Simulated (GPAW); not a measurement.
# Angle-resolved view of the (111) face of fcc Pt (6-atom slab), part 4 of 4

How far below the vacuum do the levels of the (111) face of fcc Pt (6-atom slab) lie, and where along the normal do they sit? Spin–orbit coupling is left out of the bands unless a step names it.

What experiments report for this system:
- Work function, clean Pt(111): 5.77 eV (clean metal surface, literature; Literature value cited from prior work). Quoted in “Low-Energy Electron Reflectivity of Graphene on Copper and other Substrates”, 2013, arxiv:1303.2904.
- Core-level shift, Pt 4f7/2 surface component relative to bulk, surface at lower binding energy (clean surface): 0.35 eV (XPS, 200 eV photons; sputtered, oxygen-treated and annealed single crystal; C 1s shows some adsorbed carbon, so the surface may not be perfectly clean). “Upgrade of the SPECIES beamline at the MAX IV Laboratory”, 2021, pmc:7941297.
- Core-level shift, Pt 4f7/2 surface component, magnitude of shift to lower binding energy relative to bulk: 0.41 eV (synchrotron XPS, 125 eV photons; clean Pt(111) single crystal, sharp 1x1 LEED). “Site-dependent charge transfer at the Pt(111)-ZnPc interface and the effect of iodine”, 2014, arxiv:1404.7832.

GPAW 26.7.0; DFT, PBEsol, PAW datasets of GPAW, plane waves, scalar-relativistic.

So far, work function, upper face (eV): step 3 (relaxation) 5.82; step 4 (layer-resolved bands, DOS and potential) 5.80.

### Step 5. Core holes

System of this step: Pt. The cell holds 24 atoms: 24 Pt. Cell: a = 5.546 Å, b = 5.546 Å, c = 27.321 Å, α = 90.0°, β = 90.0°, γ = 60.0°. It derives from Pt. How the cell was made: stoichiometric; both faces alike. Regions: L1, 4 atoms (4 Pt); L2, 4 atoms (4 Pt); L3, 4 atoms (4 Pt); mid, 4 atoms (4 Pt); rest, 8 atoms (8 Pt). Vacuum lies along c.

Core levels are what XPS measures. Each chosen atom gets a core hole in a self-consistent pass of its own, in a cell repeated 2×2×1 to part the hole from its images.

run.py

```python
import json
import numpy as np
from ase import Atoms
from ase.parallel import paropen
from gpaw import GPAW, PW, FermiDirac, Mixer, MixerDif, setup_paths

setup_paths.insert(0, '.')
atoms = Atoms(['Pt', 'Pt', 'Pt', 'Pt', 'Pt', 'Pt', 'Pt', 'Pt', 'Pt', 'Pt', 'Pt', 'Pt', 'Pt', 'Pt', 'Pt', 'Pt', 'Pt', 'Pt', 'Pt', 'Pt', 'Pt', 'Pt', 'Pt', 'Pt'],
              cell=[[5.546262, 0.0, 0.0], [2.773132, 4.803204, 0.0], [0.0, 0.0, 27.321261]],
              scaled_positions=[[0.0, -0.0, 0.707277], [0.0, 0.5, 0.707277], [0.5, -0.0, 0.707277], [0.5, 0.5, 0.707277], [0.166667, 0.166666, 0.62386], [0.166667, 0.666666, 0.62386], [0.666667, 0.166666, 0.62386], [0.666667, 0.666666, 0.62386], [0.333334, 0.333334, 0.541438], [0.333334, 0.833334, 0.541438], [0.833334, 0.333334, 0.541438], [0.833334, 0.833334, 0.541438], [0.0, 0.0, 0.458562], [0.0, 0.5, 0.458562], [0.5, 0.0, 0.458562], [0.5, 0.5, 0.458562], [0.166666, 0.166667, 0.37614], [0.166666, 0.666667, 0.37614], [0.666666, 0.166667, 0.37614], [0.666666, 0.666667, 0.37614], [0.333333, 0.333334, 0.292723], [0.333333, 0.833334, 0.292723], [0.833333, 0.333334, 0.292723], [0.833333, 0.833334, 0.292723]],
              pbc=(True, True, True))
params = dict(mode=PW(420),
              xc='PBEsol',
              kpts={'size': (12, 12, 1), 'gamma': True},
              occupations=FermiDirac(0.05),
              nbands=-8,
              maxiter=200,
              txt='gs.txt',
              mixer=Mixer(0.05, 8, 80))
atoms.calc = calc = GPAW(**params)
atoms.get_potential_energy()
ef = calc.get_fermi_level()
nk, ns = len(calc.get_ibz_k_points()), calc.get_number_of_spins()
out = dict(free=atoms.get_potential_energy(force_consistent=True), ef=ef, nel=calc.get_number_of_electrons(), cell=atoms.cell[:], frac=atoms.get_scaled_positions(wrap=False),
           eig=[[calc.get_eigenvalues(k, s) for k in range(nk)] for s in range(ns)], forces=atoms.get_forces(apply_constraint=False))
out['v'] = calc.get_electrostatic_potential().mean(axis=(0, 1))
out['site_potential'] = calc.get_atomic_electrostatic_potentials()
e0 = out['free'] + calc.get_reference_energy()
out['levels'] = {}
for i in [0, 4, 8, 12]:
    hole = atoms.copy()
    hole.calc = GPAW(**{**params, 'charge': -1, 'txt': f'hole{i}.txt', 'setups': {**params.get('setups', {}), i: 'hole' + params.get('setups', {}).get(atoms[i].symbol, '')}})
    out['levels'][i] = hole.get_potential_energy(force_consistent=True) + hole.calc.get_reference_energy() - e0
    with paropen('out.json', 'w') as f:
        json.dump(out, f, default=lambda a: a.tolist())
```

The run is started by

```console
$ gpaw-setup -f PBEsol Pt > setup.log
$ gpaw-setup -f PBEsol --core-hole=4f,1.0 --name=hole Pt > setup.log
$ OMP_NUM_THREADS=1 mpirun -n 8 gpaw python run.py > run.log
```

Numbers of over 12 decimals in the logs are rounded to 6 here.

What it wrote:

```text
__  _  _
 | _ |_)|_||  |
 |__||  | ||/\| - 26.7.0

units:  Angstrom and eV
cores:  8
OpenMP: True

Versions:

Paths:

Git-hashes:

OMP_NUM_THREADS: 1

Environment variables:
  GPAW_CPUPY:          False
  GPAW_DEBUG:          False
  GPAW_MPI_BACKEND:    cgpaw
  GPAW_MPI_OPTIONS:    None
  GPAW_NO_C_EXTENSION: False
  GPAW_NO_GPU_MPI:     False
  GPAW_TRACE:          False
  GPAW_USE_GPUS:       False

Input parameters:
  mode=PW(ecut=420.0),
  kpts=MonkhorstPack(size=(12, 12, 1), gamma=True),
  maxiter=200,
  mixer=Pulay(name='pulay', nmaxold=8, beta=0.05, weight=80, sigma=0.015, g_ss=None),
  nbands=-8,
  occupations=Occupations(name='fermi-dirac', width=0.05, fixmagmom=False),
  xc=XC(name='PBEsol')

Diagonalizing LCAO Hamiltonian
Converting LCAO to pw mode

            Pt     Pt
       Pt     Pt
                Pt     Pt

           Pt     PtPt     Pt

[...]
Pt     PtPt     Pt

[...]
Pt     Pt
               Pt     Pt

Atoms  # Å, Bohr magnetons
|    | symbol |        x |        y |         z |    initial magnetic moments |
|----|--------|----------|----------|-----------|-----------------------------|
|  0 |     Pt | 0.000000 | 0.000000 | 19.323700 | ( 0.0000,  0.0000,  0.0000) |
|  1 |     Pt | 1.386566 | 2.401602 | 19.323700 | ( 0.0000,  0.0000,  0.0000) |
|  2 |     Pt | 2.773131 | 0.000000 | 19.323700 | ( 0.0000,  0.0000,  0.0000) |
[...]
| 22 |     Pt | 5.546262 | 1.601071 |  7.997561 | ( 0.0000,  0.0000,  0.0000) |
| 23 |     Pt | 6.932828 | 4.002673 |  7.997561 | ( 0.0000,  0.0000,  0.0000) |

Unit cell  # Å
| periodic |        x |        y |         z |   lengths |    angles |
|----------|----------|----------|-----------|-----------|-----------|
|      yes | 5.546262 | 0.000000 |  0.000000 |  5.546262 | 90.000000 |
|      yes | 2.773132 | 4.803204 |  0.000000 |  5.546263 | 90.000000 |
|      yes | 0.000000 | 0.000000 | 27.321261 | 27.321261 | 59.999992 |

Number of symmetries: 1
Symmetry operations  # r_c * U_cc + t_c -> r_c
|   | kind |            matrix            |
|---|------|------------------------------|
| 0 |  E   |  1, 0, 0,  0, 1, 0,  0, 0, 1 |

BZ-sampling:
  Number of BZ points: 144
  Number of IBZ points: 74

  Monkhorst-Pack size: [12, 12, 1]
  Monkhorst-Pack shift: [0.041667, 0.041667, 0.0]

K-points  # in reciprocal-cell coordinates
|     |                                coordinates |     weight |
|-----|--------------------------------------------|------------|
|   0 | ( -0.00000000,  -0.00000000,   0.00000000) | 0.00694444 |
|   1 | ( -0.00000000,   0.08333333,   0.00000000) | 0.01388889 |
|   2 | ( -0.00000000,   0.16666667,   0.00000000) | 0.01388889 |
[...]
|   9 | (  0.08333333,  -0.25000000,   0.00000000) | 0.01388889 |
| ... |                                            |            |
|  73 | (  0.50000000,   0.50000000,   0.00000000) | 0.00694444 |

Plane wave coefficients: 14275
Cutoff: 420.0 eV

Spin-components: 1 (collinear spins)
Bands:           200
Projectors:      144
Spin-degeneracy: 2
Datatype:        complex128

  Storage: CPU
  Wave functions: 3_380_320_000 bytes (422_540_000 per core)
  Projectors: 659_162_400 bytes (82_395_300 per core)

Parallelization:
  kpt:    8
  domain: 1
  band:   1

Density:
  Valence electrons: 384.0
  Components: 1
  Grid points: [ 27  27 135]
  Charge: 0.0  # |e|

Potential:
  Grid points: [ 27  27 135]

species:
  Pt:
    name:    Platinum
    Z:       78.0
    valence: 16
    core:    62
    charge:  0.0  # [|e|]
    compensation charges:
      type: gauss
      rc: 0.41  # [Å]
      lmax: 2
    cutoffs:
      filter: 2.26  # [Å]
      core: 2.26  # [Å]
    projectors
    | kind |    occ | energy [eV] | rcut [Å] |
    |------|--------|-------------|----------|
    |   6s |  1.000 |      -5.666 |    1.307 |
    |   5p |  6.000 |     -56.073 |    1.371 |
    |   6p |  0.000 |      -0.783 |    1.371 |
    |   5d |  9.000 |      -6.179 |    1.307 |
    |    s |        |      21.545 |    1.307 |
    |    d |        |      21.032 |    1.307 |

    Using partial waves for Pt as LCAO basis

Reference energy: -12005654.184029  # eV

eigensolver:
  PPCG
  Converge bands: occupied
  niter=2

density mixing:
  Pulay-Mixer
  Linear mixing parameters: 0.05
  Old densities: 8
  Fourier metric: weight=80, sigma=0.015

occupation numbers:
  Fermi-Dirac:
    width: 0.0500  # eV

poisson solver:
  ecut: 3360.0  # eV

xc functional:
  name: PBEsol with 2 nearest neighbor stencil

Initialization done in: 88.597 s

convergence criteria:
- Maximum [total energy] change in last 3 cyles: 0.0005 eV / valence electron
- Maximum integral of absolute [dens]ity change: 0.0001 electrons / valence electron
- Maximum integral of absolute [eigenst]ate change: 4e-08 eV^2 / valence electron
maximum number of iterations: 200

SCF iterations
|iter     |     time |      energy | eigst |  dens |
|---------|----------|-------------|-------|-------|
|iter:   1|       0s | -180.523194 | +0.29 |       |
|iter:   2|     158s | -180.543963 | -0.76 | -1.15 |
|iter:   3|     307s | -176.875202 | -1.33 | -1.19 |
|iter:   4|     467s | -173.059222 | -0.63 | -1.23 |
[...]
|iter:  11|    1563s | -169.150302 | -2.58 | -1.89 |
|iter:  12|    1727s | -168.834804 | -2.65 | -1.81 |
```

It took 35 min on 8 MPI ranks of Intel Xeon Platinum 8259CL at 2.50GHz (Skylake/Cascade Lake), shared host.

The run was cut off at its time limit.

### Step 6. Summary of results

| Quantity | Value |
| --- | --- |
| work function | 5.80 eV |
| states held at the top | -0.23 eV at Γ (47 % on each face); 0.57 eV at M (50 % on each face); 0.59 eV at M (48 % on each face); -2.89 eV at K (50 % on each face) |

The Fermi level of the (111) face of fcc Pt (6-atom slab) lies 5.80 eV below the vacuum. 6 levels of weight over 0.3 between −3.0 and 3.0 eV at the labelled points keep to the outer layers (over 36 % in the top region, under 6 % in the middle), as surface states do (in so thin a slab a quantum-well level with a node in the middle can look the same); of these the nearest to the zero is at -0.23 eV (Γ). Against experiment, the work function is 5.80 eV here and 5.77 eV measured (quoted in “Low-Energy Electron Reflectivity of Graphene on Copper and other Substrates”, 2013, arxiv:1303.2904), alike to 0.05 eV. Small or evenly spaced maxima in the DOS and spectra can be ripples of the k-mesh or the slab's few quantum-well levels. Spin–orbit coupling is left out, which matters for the heavy atoms here. The slab's own atoms span 11.3 Å, so bulk bands appear as a few quantum-well levels, and states of the two faces can mix.

[Logs are printed without paths, hosts, clocks, repeated set-up lines and the standing remarks that a program may print on its own settings, such as how far it seeks lower states.]

[Hosts, paths, dates, database ids (printed as entryN), source tags and the programs' standing remarks are cut or masked in the printed files.]

[Maps of the electrostatic potential energy from the unnamed code leave out the sawtooth potential of an applied field or a dipole correction, so their vacuum need not be flat; work functions include it.]
